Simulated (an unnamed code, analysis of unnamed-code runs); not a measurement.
# Charge state +1 of H_i (8-fold void) in SiO2 (P3_121)

One charge state (+1) of a hydrogen interstitial in SiO2 (P3_121), run in a cell of 72 host atoms with 1 H put in.

Main program and level: unnamed code; plane-wave PAW DFT, PBE; relaxation and single points of a defect supercell at fixed charge in a uniform background.

In doubt: warnings of the run leave room for a lower electronic state, so energies may not be the lowest and differences between runs may mislead.

## (1) Set-up

The cell holds 73 atoms: 24 Si, 48 O and 1 H. Cell: a = 10.042 Å, b = 10.042 Å, c = 11.019 Å, α = 90.0°, β = 90.0°, γ = 120.0°. It derives from SiO2 (space group P3_121). Nearest the centre at fractional (1.000, 0.173, 0.083): H73 at 0.00 Å, O13 at 2.35 Å, O44 at 2.35 Å, O59 at 2.35 Å, O7 at 2.35 Å, O54 at 2.38 Å, O6 at 2.38 Å, Si1 at 2.49 Å. The cell carries charge +1.

Known beforehand: the electronic dielectric constant, (2.49, 2.49, 2.52), and the static one, (4.64, 4.64, 4.86), computed on the host (DFPT, PBEsol, on the r2SCAN cell), and a cell off the functional's own equilibrium shifts the ionic part.

The cell's shortest repeat is 10.0 Å.

## (2) Relaxing the atoms, PBE

Random displacements of about 0.05 Å break the site symmetry at the start, so that the relaxation can reach a distorted minimum if there is one. Forces are taken at the zone centre alone. The cell holds 1 electron fewer than the neutral one, with a uniform background that keeps it neutral on the whole.

File qp1.relax_smeared/input.yaml:

```yaml
crystal:
  lattice:
    - [10.04161212, 0.0, 0.0]
    - [-5.02080606, 8.69629119, 0.0]
    - [0.0, 0.0, 11.01850023]
  atoms:
    - { symbol: Si, position: [0.26176461, 0.26176461, 0.0] }
    - { symbol: Si, position: [0.0, 0.23823539, 0.33333333] }
    - { symbol: Si, position: [0.23823539, 0.0, 0.16666667] }
    - { symbol: O, position: [0.1279374, 0.20722399, 0.39723509] }
    - { symbol: O, position: [0.29277601, 0.42071341, 0.06390176] }
    - { symbol: O, position: [0.07928659, 0.3720626, 0.23056842] }
    - { symbol: O, position: [0.20722399, 0.1279374, 0.10276491] }
    - { symbol: O, position: [0.3720626, 0.07928659, 0.26943158] }
    - { symbol: O, position: [0.42071341, 0.29277601, 0.43609824] }
    - { symbol: Si, position: [0.26176461, 0.26176461, 0.5] }
    - { symbol: Si, position: [0.0, 0.23823539, 0.83333333] }
    - { symbol: Si, position: [0.23823539, 0.0, 0.66666667] }
    - { symbol: O, position: [0.1279374, 0.20722399, 0.89723509] }
    - { symbol: O, position: [0.29277601, 0.42071341, 0.56390176] }
    - { symbol: O, position: [0.07928659, 0.3720626, 0.73056842] }
    - { symbol: O, position: [0.20722399, 0.1279374, 0.60276491] }
    - { symbol: O, position: [0.3720626, 0.07928659, 0.76943158] }
    - { symbol: O, position: [0.42071341, 0.29277601, 0.93609824] }
    - { symbol: Si, position: [0.26176461, 0.76176461, 0.0] }
    - { symbol: Si, position: [0.0, 0.73823539, 0.33333333] }
    - { symbol: Si, position: [0.23823539, 0.5, 0.16666667] }
    - { symbol: O, position: [0.1279374, 0.70722399, 0.39723509] }
    - { symbol: O, position: [0.29277601, 0.92071341, 0.06390176] }
    - { symbol: O, position: [0.07928659, 0.8720626, 0.23056842] }
    - { symbol: O, position: [0.20722399, 0.6279374, 0.10276491] }
    - { symbol: O, position: [0.3720626, 0.57928659, 0.26943158] }
    - { symbol: O, position: [0.42071341, 0.79277601, 0.43609824] }
    - { symbol: Si, position: [0.26176461, 0.76176461, 0.5] }
    - { symbol: Si, position: [0.0, 0.73823539, 0.83333333] }
    - { symbol: Si, position: [0.23823539, 0.5, 0.66666667] }
    - { symbol: O, position: [0.1279374, 0.70722399, 0.89723509] }
    - { symbol: O, position: [0.29277601, 0.92071341, 0.56390176] }
    - { symbol: O, position: [0.07928659, 0.8720626, 0.73056842] }
    - { symbol: O, position: [0.20722399, 0.6279374, 0.60276491] }
    - { symbol: O, position: [0.3720626, 0.57928659, 0.76943158] }
    - { symbol: O, position: [0.42071341, 0.79277601, 0.93609824] }
    - { symbol: Si, position: [0.76176461, 0.26176461, 0.0] }
    - { symbol: Si, position: [0.5, 0.23823539, 0.33333333] }
    - { symbol: Si, position: [0.73823539, 0.0, 0.16666667] }
    - { symbol: O, position: [0.6279374, 0.20722399, 0.39723509] }
    - { symbol: O, position: [0.79277601, 0.42071341, 0.06390176] }
    - { symbol: O, position: [0.57928659, 0.3720626, 0.23056842] }
    - { symbol: O, position: [0.70722399, 0.1279374, 0.10276491] }
    - { symbol: O, position: [0.8720626, 0.07928659, 0.26943158] }
    - { symbol: O, position: [0.92071341, 0.29277601, 0.43609824] }
    - { symbol: Si, position: [0.76176461, 0.26176461, 0.5] }
    - { symbol: Si, position: [0.5, 0.23823539, 0.83333333] }
    - { symbol: Si, position: [0.73823539, 0.0, 0.66666667] }
    - { symbol: O, position: [0.6279374, 0.20722399, 0.89723509] }
    - { symbol: O, position: [0.79277601, 0.42071341, 0.56390176] }
    - { symbol: O, position: [0.57928659, 0.3720626, 0.73056842] }
    - { symbol: O, position: [0.70722399, 0.1279374, 0.60276491] }
    - { symbol: O, position: [0.8720626, 0.07928659, 0.76943158] }
    - { symbol: O, position: [0.92071341, 0.29277601, 0.93609824] }
    - { symbol: Si, position: [0.76176461, 0.76176461, 0.0] }
    - { symbol: Si, position: [0.5, 0.73823539, 0.33333333] }
    - { symbol: Si, position: [0.73823539, 0.5, 0.16666667] }
    - { symbol: O, position: [0.6279374, 0.70722399, 0.39723509] }
    - { symbol: O, position: [0.79277601, 0.92071341, 0.06390176] }
    - { symbol: O, position: [0.57928659, 0.8720626, 0.23056842] }
    - { symbol: O, position: [0.70722399, 0.6279374, 0.10276491] }
    - { symbol: O, position: [0.8720626, 0.57928659, 0.26943158] }
    - { symbol: O, position: [0.92071341, 0.79277601, 0.43609824] }
    - { symbol: Si, position: [0.76176461, 0.76176461, 0.5] }
    - { symbol: Si, position: [0.5, 0.73823539, 0.83333333] }
    - { symbol: Si, position: [0.73823539, 0.5, 0.66666667] }
    - { symbol: O, position: [0.6279374, 0.70722399, 0.89723509] }
    - { symbol: O, position: [0.79277601, 0.92071341, 0.56390176] }
    - { symbol: O, position: [0.57928659, 0.8720626, 0.73056842] }
    - { symbol: O, position: [0.70722399, 0.6279374, 0.60276491] }
    - { symbol: O, position: [0.8720626, 0.57928659, 0.76943158] }
    - { symbol: O, position: [0.92071341, 0.79277601, 0.93609824] }
    - { symbol: H, position: [1.0, 0.173454, 0.083333] }
  host:
    repeats: [2, 2, 2]
    atoms:
      - { symbol: Si, position: [0.52352922, 0.52352922, 0.0] }
      - { symbol: Si, position: [0.0, 0.47647078, 0.66666667] }
      # ... 7 more atoms of the perfect host
total_charge: 1
basis:
  ecutwfc: 420
  xc_grid: 2
hamiltonian:
  xc: pbe
  pseudopotentials: { kind: paw, paw: { folder: soft_1 } }
kpoints:
  mp_grid: { grid: [1, 1, 1] }
scf:
  occupations: { method: fermi_dirac, width: 0.01 }
  max_iter: 60
output:
  forces: true
  charged_corrections:
    epsilon: [2.49, 2.49, 2.52]
    static_epsilon: [4.64, 4.64, 4.86]
    defect_position: [1.0, 0.173454, 0.083333]
relax:
  f_tol: 0.01
  max_steps: 80
  random_displacement: { amplitude: 0.05, seed: 4832 }
checkpoint:
  write: "../qp1.relax_smeared.run"
  compress: false
  write_wavefunctions: true
  write_every: 100000
```

On the command line:

```console
> dft run input.yaml --threads 4 --pin off --max-ram 7536MiB --backend cpu --events-out ev --progress --plain --runs-dir out
```

Numbers of over 12 decimals in the logs are rounded to 6 here.

The program printed:

```text
[... repeated set-up lines and file paths are left out, and long positions are rounded to six places ...]
Engine: dft, aarch64-unknown-linux-gnu
Pseudopotentials: kind: paw
Pseudopotential: Si, paw, valence charge 4, recommended cutoff 420 eV (normal), soft_1/Si.paw
Pseudopotential: O, paw, valence charge 6, recommended cutoff 420 eV (normal), soft_1/O.paw
Pseudopotential: H, paw, valence charge 1, recommended cutoff 420 eV (normal), soft_1/H.paw
Functional definition: PBE
  parameter kappa = 0.804
  parameter beta = 0.066725
  exchange = pbe_x(kappa = kappa, mu = beta*pi^2/3)
  correlation = pbe_c(beta = beta)
Crystal: 73 atoms, lattice volume = 962.188 Å³
Basis set: ecut = 420 eV, 18793 PW (Γ), exchange–correlation on 144×144×150 points (8 copies of the dense FFT grid, shifted against one another)
Bands: 265, of which v1, the nominal top of the filled ones, is band 192 counted from 1 (191 counted from 0)
Symmetry: 1 space group operations
k-points: 1
Non-local potential: Si, projectors of the file, l = 0: 2, l = 1: 2, l = 2: 1
Non-local potential: O, projectors of the file, l = 0: 2, l = 1: 2, l = 2: 1
Non-local potential: H, projectors of the file, l = 0: 2, l = 1: 1
PAW form: soft (Blöchl's): semilocal exchange-correlation on the pseudo side does not see the compensation charge
PAW one-centre angular grid: Si, 110 points (default); XC on 64 Gauss nodes
PAW one-centre angular grid: O, 110 points (default); XC on 64 Gauss nodes
PAW one-centre angular grid: H, 110 points (default); XC on 64 Gauss nodes
Initial density: superposition of atomic densities (chi_scale 0.1, normalization cell), built separately for each of the 2 bonded fragments (scf.initial_density.interfragment_charge_transfer: auto; true builds it for the cell as a whole; [...]
Initial wavefunctions: pseudopotential atomic-orbital guess
Functional: x = pbe(κ = 0.804, μ = 0.219515), c = pbe(β = 0.066725)
SCF iter   1: F=—  HF=-42636.428293 eV  |F-HF|=—  |Δ(HF+E_count)|=         —  Δρ=1.36e-1  dr2=1.64e2  ethr=3.10e-3  ⟨swp⟩=6.0  Hψ=1182  notcnv=0  defer=29
preconditioner: auto → Resta (q_TF=auto, 2.341 Å⁻¹)  ε∞=2.7  [insulator: Δε(μ)=4.253 eV  Ē_g=17.836 eV  σ=0.010 eV  W_gap=1.00  n_scr=212 (ndim 8)  ℏωp=23.5 eV  f_vac=0.014  D(μ)=0.00/eV (n_scr^D=0)  ε∞_Penn≈2.7]
SCF iter   2: F=—  HF=-42590.793758 eV  |F-HF|=—  |Δ(HF+E_count)|=    4.56e1  Δρ=4.48e-2  dr2=8.15e0  ethr=3.10e-3  ⟨swp⟩=4.0  Hψ=643  notcnv=0  defer=66
SCF iter   3: F=—  HF=-42590.463323 eV  |F-HF|=—  |Δ(HF+E_count)|=   3.30e-1  Δρ=3.97e-2  dr2=2.29e1  ethr=2.12e-3  ⟨swp⟩=2.0  Hψ=312  notcnv=0  defer=66  recentre
SCF iter   4: F=—  HF=-42591.537473 eV  |F-HF|=—  |Δ(HF+E_count)|=    1.07e0  Δρ=2.15e-2  dr2=5.75e0  ethr=2.12e-3  ⟨swp⟩=4.0  Hψ=406  notcnv=0  defer=66
SCF iter   5: F=—  HF=-42591.366900 eV  |F-HF|=—  |Δ(HF+E_count)|=   1.71e-1  Δρ=1.36e-2  dr2=3.62e0  ethr=1.50e-3  ⟨swp⟩=2.0  Hψ=311  notcnv=0  defer=66
SCF iter   6: F=—  HF=-42591.048438 eV  |F-HF|=—  |Δ(HF+E_count)|=   3.18e-1  Δρ=1.15e-2  dr2=2.59e0  ethr=9.43e-4  ⟨swp⟩=3.0  Hψ=208  notcnv=0  defer=66
SCF iter   7: F=—  HF=-42590.739189 eV  |F-HF|=—  |Δ(HF+E_count)|=   3.09e-1  Δρ=8.96e-3  dr2=1.60e0  ethr=6.75e-4  ⟨swp⟩=2.0  Hψ=312  notcnv=0  defer=66
SCF iter   8: F=—  HF=-42590.543534 eV  |F-HF|=—  |Δ(HF+E_count)|=   1.96e-1  Δρ=6.86e-3  dr2=9.90e-1  ethr=4.16e-4  ⟨swp⟩=3.0  Hψ=210  notcnv=0  defer=66
SCF iter   9: F=—  HF=-42590.401780 eV  |F-HF|=—  |Δ(HF+E_count)|=   1.42e-1  Δρ=2.24e-2  dr2=1.08e1  ethr=2.58e-4  ⟨swp⟩=4.0  Hψ=220  notcnv=0  defer=66  recentre
SCF iter  10: F=—  HF=-42590.664215 eV  |F-HF|=—  |Δ(HF+E_count)|=   2.62e-1  Δρ=2.78e-2  dr2=1.69e1  ethr=2.58e-4  ⟨swp⟩=2.0  Hψ=310  notcnv=0  defer=66
SCF iter  11: F=—  HF=-42591.191430 eV  |F-HF|=—  |Δ(HF+E_count)|=   5.27e-1  Δρ=3.13e-2  dr2=2.01e1  ethr=2.58e-4  ⟨swp⟩=3.0  Hψ=210  notcnv=0  defer=66
SCF iter  12: F=—  HF=-42590.583545 eV  |F-HF|=—  |Δ(HF+E_count)|=   6.08e-1  Δρ=2.78e-2  dr2=1.67e1  ethr=2.58e-4  ⟨swp⟩=2.0  Hψ=310  notcnv=0  defer=66
SCF iter  13: F=—  HF=-42590.585257 eV  |F-HF|=—  |Δ(HF+E_count)|=   1.71e-3  Δρ=7.47e-3  dr2=1.12e0  ethr=2.58e-4  ⟨swp⟩=4.0  Hψ=258  notcnv=0  defer=66
SCF iter  14: F=—  HF=-42590.455592 eV  |F-HF|=—  |Δ(HF+E_count)|=   1.30e-1  Δρ=2.65e-2  dr2=1.52e1  ethr=2.58e-4  ⟨swp⟩=3.0  Hψ=319  notcnv=0  defer=66  recentre
SCF iter  15: F=—  HF=-42590.466732 eV  |F-HF|=—  |Δ(HF+E_count)|=   1.11e-2  Δρ=5.91e-3  dr2=7.22e-1  ethr=2.58e-4  ⟨swp⟩=3.0  Hψ=210  notcnv=0  defer=66
SCF iter  16: F=—  HF=-42590.370703 eV  |F-HF|=—  |Δ(HF+E_count)|=   9.60e-2  Δρ=3.91e-3  dr2=3.06e-1  ethr=1.88e-4  ⟨swp⟩=2.0  Hψ=312  notcnv=0  defer=66
SCF iter  17: F=—  HF=-42590.418432 eV  |F-HF|=—  |Δ(HF+E_count)|=   4.77e-2  Δρ=2.60e-2  dr2=1.43e1  ethr=7.97e-5  ⟨swp⟩=3.0  Hψ=210  notcnv=0  defer=66  recentre
SCF iter  18: F=—  HF=-42590.371004 eV  |F-HF|=—  |Δ(HF+E_count)|=   4.74e-2  Δρ=1.75e-2  dr2=6.42e0  ethr=7.97e-5  ⟨swp⟩=1.0  Hψ=199  notcnv=0  defer=66
SCF iter  19: F=—  HF=-42590.367755 eV  |F-HF|=—  |Δ(HF+E_count)|=   3.25e-3  Δρ=1.57e-2  dr2=5.14e0  ethr=7.97e-5  ⟨swp⟩=1.0  Hψ=199  notcnv=0  defer=66
SCF iter  20: F=—  HF=-42590.502123 eV  |F-HF|=—  |Δ(HF+E_count)|=   1.34e-1  Δρ=2.94e-2  dr2=1.82e1  ethr=7.97e-5  ⟨swp⟩=3.0  Hψ=205  notcnv=0  defer=66  recentre
SCF iter  21: F=—  HF=-42590.492494 eV  |F-HF|=—  |Δ(HF+E_count)|=   9.63e-3  Δρ=2.90e-2  dr2=1.78e1  ethr=7.97e-5  ⟨swp⟩=1.0  Hψ=305  notcnv=0  defer=66
SCF iter  22: F=—  HF=-42590.652743 eV  |F-HF|=—  |Δ(HF+E_count)|=   1.60e-1  Δρ=2.99e-2  dr2=1.89e1  ethr=7.97e-5  ⟨swp⟩=3.0  Hψ=205  notcnv=0  defer=66
SCF iter  23: F=—  HF=-42590.524271 eV  |F-HF|=—  |Δ(HF+E_count)|=   1.28e-1  Δρ=2.79e-2  dr2=1.69e1  ethr=7.97e-5  ⟨swp⟩=3.0  Hψ=205  notcnv=0  defer=66
SCF iter  24: F=—  HF=-42590.554947 eV  |F-HF|=—  |Δ(HF+E_count)|=   3.07e-2  Δρ=2.82e-2  dr2=1.72e1  ethr=7.97e-5  ⟨swp⟩=1.0  Hψ=199  notcnv=0  defer=66
SCF iter  25: F=—  HF=-42590.560590 eV  |F-HF|=—  |Δ(HF+E_count)|=   5.64e-3  Δρ=2.77e-2  dr2=1.67e1  ethr=7.97e-5  ⟨swp⟩=1.0  Hψ=199  notcnv=0  defer=66
SCF iter  26: F=—  HF=-42590.551717 eV  |F-HF|=—  |Δ(HF+E_count)|=   8.87e-3  Δρ=2.87e-2  dr2=1.77e1  ethr=7.97e-5  ⟨swp⟩=1.0  Hψ=199  notcnv=0  defer=66
SCF iter  27: F=—  HF=-42590.569762 eV  |F-HF|=—  |Δ(HF+E_count)|=   1.80e-2  Δρ=2.87e-2  dr2=1.77e1  ethr=7.97e-5  ⟨swp⟩=1.0  Hψ=199  notcnv=0  defer=66
SCF iter  28: F=—  HF=-42590.607625 eV  |F-HF|=—  |Δ(HF+E_count)|=   3.79e-2  Δρ=2.91e-2  dr2=1.81e1  ethr=7.97e-5  ⟨swp⟩=1.0  Hψ=199  notcnv=0  defer=66
[...]
relax step  21: F+E_penalty+E_count = -42597.88332632 eV  Δ(F+E_penalty+E_count) = +3.810e-3 eV  max|allowed force component| = 3.188e-1 eV/Å  Δτ_max = 0.0924 Å  (8 SCF iters, rejected (line search))
relax step  22: F+E_penalty+E_count = -42597.88867999 eV  Δ(F+E_penalty+E_count) = -1.544e-3 eV  max|allowed force component| = 1.683e-2 eV/Å  Δτ_max = 0.0462 Å  (8 SCF iters, accepted)
relax step  23: F+E_penalty+E_count = -42597.88986829 eV  Δ(F+E_penalty+E_count) = -1.188e-3 eV  max|allowed force component| = 4.029e-2 eV/Å  Δτ_max = 0.0500 Å  (7 SCF iters, accepted)
relax step  24: F+E_penalty+E_count = -42597.89244799 eV  Δ(F+E_penalty+E_count) = -2.580e-3 eV  max|allowed force component| = 7.529e-2 eV/Å  Δτ_max = 0.0732 Å  (7 SCF iters, dr2 threshold 3.08e-7 eV, accepted)
relax step  25: F+E_penalty+E_count = -42597.89864669 eV  Δ(F+E_penalty+E_count) = -6.199e-3 eV  max|allowed force component| = 1.997e-1 eV/Å  Δτ_max = 0.1098 Å  (5 SCF iters, dr2 threshold 5.67e-6 eV, accepted)
relax step  26: F+E_penalty+E_count = -42597.90836492 eV  Δ(F+E_penalty+E_count) = -9.718e-3 eV  max|allowed force component| = 5.981e-1 eV/Å  Δτ_max = 0.1681 Å  (5 SCF iters, dr2 threshold 3.99e-5 eV, accepted)
relax step  27: F+E_penalty+E_count = -42597.91519579 eV  Δ(F+E_penalty+E_count) = -6.831e-3 eV  max|allowed force component| = 1.018e0 eV/Å  Δτ_max = 0.1775 Å  (5 SCF iters, dr2 threshold 1.00e-4 eV, accepted)
relax step  28: F+E_penalty+E_count = -42597.96975242 eV  Δ(F+E_penalty+E_count) = -5.456e-2 eV  max|allowed force component| = 2.737e-1 eV/Å  Δτ_max = 0.1566 Å  (6 SCF iters, dr2 threshold 1.00e-4 eV, accepted)
relax step  29: F+E_penalty+E_count = -42597.97669419 eV  Δ(F+E_penalty+E_count) = -6.942e-3 eV  max|allowed force component| = 1.965e-1 eV/Å  Δτ_max = 0.0377 Å  (6 SCF iters, dr2 threshold 5.42e-6 eV, accepted)
relax step  30: F+E_penalty+E_count = -42597.98113545 eV  Δ(F+E_penalty+E_count) = -4.441e-3 eV  max|allowed force component| = 8.348e-2 eV/Å  Δτ_max = 0.0397 Å  (6 SCF iters, dr2 threshold 2.79e-6 eV, accepted)
relax step  31: F+E_penalty+E_count = -42597.98136120 eV  Δ(F+E_penalty+E_count) = -2.258e-4 eV  max|allowed force component| = 8.590e-2 eV/Å  Δτ_max = 0.0225 Å  (5 SCF iters, dr2 threshold 1.26e-6 eV, accepted)
relax step  32: F+E_penalty+E_count = -42597.98242683 eV  Δ(F+E_penalty+E_count) = -1.066e-3 eV  max|allowed force component| = 2.060e-2 eV/Å  Δτ_max = 0.0115 Å  (5 SCF iters, dr2 threshold 1.33e-6 eV, accepted)
relax step  33: F+E_penalty+E_count = -42597.98250594 eV  Δ(F+E_penalty+E_count) = -7.911e-5 eV  max|allowed force component| = 1.004e-2 eV/Å  Δτ_max = 0.0022 Å  (5 SCF iters, accepted)
SCF iter   1: F=—  HF=-42597.983398 eV  |F-HF|=—  |Δ(HF+E_count)|=         —  Δρ=3.52e-4  dr2=8.22e-4  ethr=2.49e-6  ⟨swp⟩=5.0  Hψ=634  notcnv=0  defer=67
SCF iter   2: F=—  HF=-42597.983198 eV  |F-HF|=—  |Δ(HF+E_count)|=   2.01e-4  Δρ=1.85e-4  dr2=2.30e-4  ethr=2.14e-7  ⟨swp⟩=2.0  Hψ=448  notcnv=0  defer=67
SCF iter   3: F=—  HF=-42597.983139 eV  |F-HF|=—  |Δ(HF+E_count)|=   5.91e-5  Δρ=4.87e-5  dr2=1.41e-5  ethr=6.00e-8  ⟨swp⟩=4.0  Hψ=366  notcnv=0  defer=67
SCF iter   4: F=—  HF=-42597.982579 eV  |F-HF|=—  |Δ(HF+E_count)|=   5.59e-4  Δρ=1.57e-5  dr2=1.22e-6  ethr=3.66e-9  ⟨swp⟩=2.0  Hψ=387  notcnv=0  defer=67
SCF iter   5: F=—  HF=-42597.982580 eV  |F-HF|=—  |Δ(HF+E_count)|=   3.58e-7  Δρ=4.11e-6  dr2=1.42e-7  ethr=3.19e-10  ⟨swp⟩=2.0  Hψ=292  notcnv=0  defer=67
SCF iter   6: F=-42597.982580 eV  HF=-42597.982580 eV  |F-HF|=7.28e-9  |Δ(HF+E_count)|=   4.21e-8  Δρ=1.73e-6  dr2=2.39e-8  ethr=2.60e-11  ⟨swp⟩=4.0  Hψ=797  notcnv=0
SCF 34 converged in 6 iterations: F = -42597.982580 eV  dr2 = 2.39e-8
relax step  34: F+E_penalty+E_count = -42597.98257974 eV  Δ(F+E_penalty+E_count) = -7.380e-5 eV  max|allowed force component| = 3.267e-3 eV/Å  Δτ_max = 0.0043 Å  (6 SCF iters, accepted)
NSCF: frozen V_eff on 1 k-points
the band table was solved once a step of the walk had ended and its energy, with any forces and stress, was formed, with the checks that follow a solve (1293 applications of the Hamiltonian). They found nothing against the state; [...]
SCF converged after 6 iterations
Free energy (F): -42597.982580 eV
Harris-Foulkes:  -42597.982580 eV  (|F-HF|=7.28e-9)
Internal energy: -42597.982580 eV  (E = F + TS)
E sigma→0 (E₀):  -42597.982580 eV
Fermi energy:    4.807524 eV
--- Per-component energies (eV) ---
  E_band       = -1848.330019
  E_kinetic    = 9306.356417
  E_local      = -24293.377244  (includes V_loc(G=0)·N_el)
  E_nonlocal   = 3031.323461
  E_hartree    = 8929.118796
  E_xc         = -4814.840868
  E_vxc        = -5563.148930  (∫ρ·V_xc dr)
  E_paw        = -20142.862129  (= ΣΔE_a)
  E_vpaw       = -2187.757275  (= ΣTr[D̂ρ^β])
  E_aug_tail   = 0.039171  (compensation charges beyond the density's cutoff)
  E_ewald      = -14613.740184
  E_smearing   = -0.000000  (= −TS)
  E_closure    = 0.000000  (closes the sum)
  E_deformation_potential = 11.224985  (in the stress; not in F)
  Σ components = -42597.982580   (vs F -42597.982580, Δ=0.00e0)
--- Forces (eV/Å), atoms counted from 1 ---
  atom   1  Si    -0.00110471     0.00009570     0.00007980
  atom   2  Si     0.00253663     0.00111812     0.00152528
  [... 2 atoms left out ...]
  atom   5  O     -0.00005788     0.00022438     0.00027806
  atom   6  O      0.00001439     0.00136176    -0.00094263
  atom   7  O      0.00021063    -0.00011424    -0.00025376
  [... 5 atoms left out ...]
  atom  13  O     -0.00007648    -0.00018913    -0.00022308
  [... 25 atoms left out ...]
  atom  39  Si    -0.00084273    -0.00042562     0.00189472
  [... 4 atoms left out ...]
  atom  44  O      0.00010100    -0.00041868    -0.00072141
  [... 9 atoms left out ...]
  atom  54  O     -0.00081762     0.00000790     0.00094719
  [... 4 atoms left out ...]
  atom  59  O      0.00076106    -0.00132854    -0.00169207
  [... 13 atoms left out ...]
  atom  73  H      0.00174063     0.00177901     0.00246515
  max |Σ_I F_I| component: 1.97e-5 eV/Å
--- Charged-cell corrections in eV (Makov–Payne, q = +1.000 e, ε = [4.640, 4.640, 4.860]) ---
  F (periodic)     = -42597.982580  (uncorrected; the corrections below are reported, never added to it)
  E_corr1          = +0.439665  (monopole, q²α_M/2ε̄L, of the cell on which ε is isotropic)
  F Makov-Payne    = -42597.542914  (F + E_corr1; no measured alignment; for a localised charge, not one spread in a band: unchecked)
  no potential alignment in this run, which stands beside a crystal: run the host's input off dft write-host-input, and read the two finished runs by dft place-levels (neither reads a slab, a wire or a sheet, whose cell leaves a vacuum)
--- Band table (eV) ---
  k-point 0: bands = ["-18.4714", "-17.1495", "-16.9605", "-16.8191", [... 257 left out ...] "13.5308", "13.5901", "13.6182", "13.6425"]
--- Relaxed structure (34 steps of the walk, 31 accepted, 0 SCFs on fresh bases) ---
  F+E_penalty+E_count = -42597.98257974 eV   max|allowed force component| = 3.267e-3 eV/Å
  atoms:
    - { symbol: Si, position: [0.259707, 0.259981, 0.004656] }
    - { symbol: Si, position: [0.004000, 0.234141, 0.340284] }
    [... 2 atoms left out ...]
    - { symbol: O, position: [0.298370, 0.420330, 0.069230] }
    - { symbol: O, position: [0.091592, 0.371258, 0.241429] }
    - { symbol: O, position: [0.204626, 0.123859, 0.104286] }
    [... 5 atoms left out ...]
    - { symbol: O, position: [0.116531, 0.210020, 0.909248] }
    [... 25 atoms left out ...]
    - { symbol: Si, position: [0.750142, -0.000710, 0.164682] }
    [... 4 atoms left out ...]
    - { symbol: O, position: [0.876764, 0.079884, 0.270871] }
    [... 9 atoms left out ...]
    - { symbol: O, position: [0.933790, 0.335805, 0.924935] }
    [... 4 atoms left out ...]
    - { symbol: O, position: [0.807240, 0.917655, 0.067029] }
    [... 13 atoms left out ...]
    - { symbol: H, position: [0.993685, 0.452034, -0.081530] }
```

Run time: 3.2 min. Hardware: 4 threads of Arm Neoverse V2, shared host; peak memory 1.2 GiB.

(Continued in part 2 of 2.)

[Logs are printed without paths, hosts, clocks, repeated set-up lines and the standing remarks that a program may print on its own settings, such as how far it seeks lower states.]

[Hosts, paths, dates, database ids (printed as entryN), source tags and the programs' standing remarks are cut or masked in the printed files.]

[A defect's name tells the site on which it was built; relaxed atoms can leave that site.]

[For some hosts the program warned that the k-mesh of the response run may be too coarse for force constants and the static dielectric constant; such warnings are not shown here.]
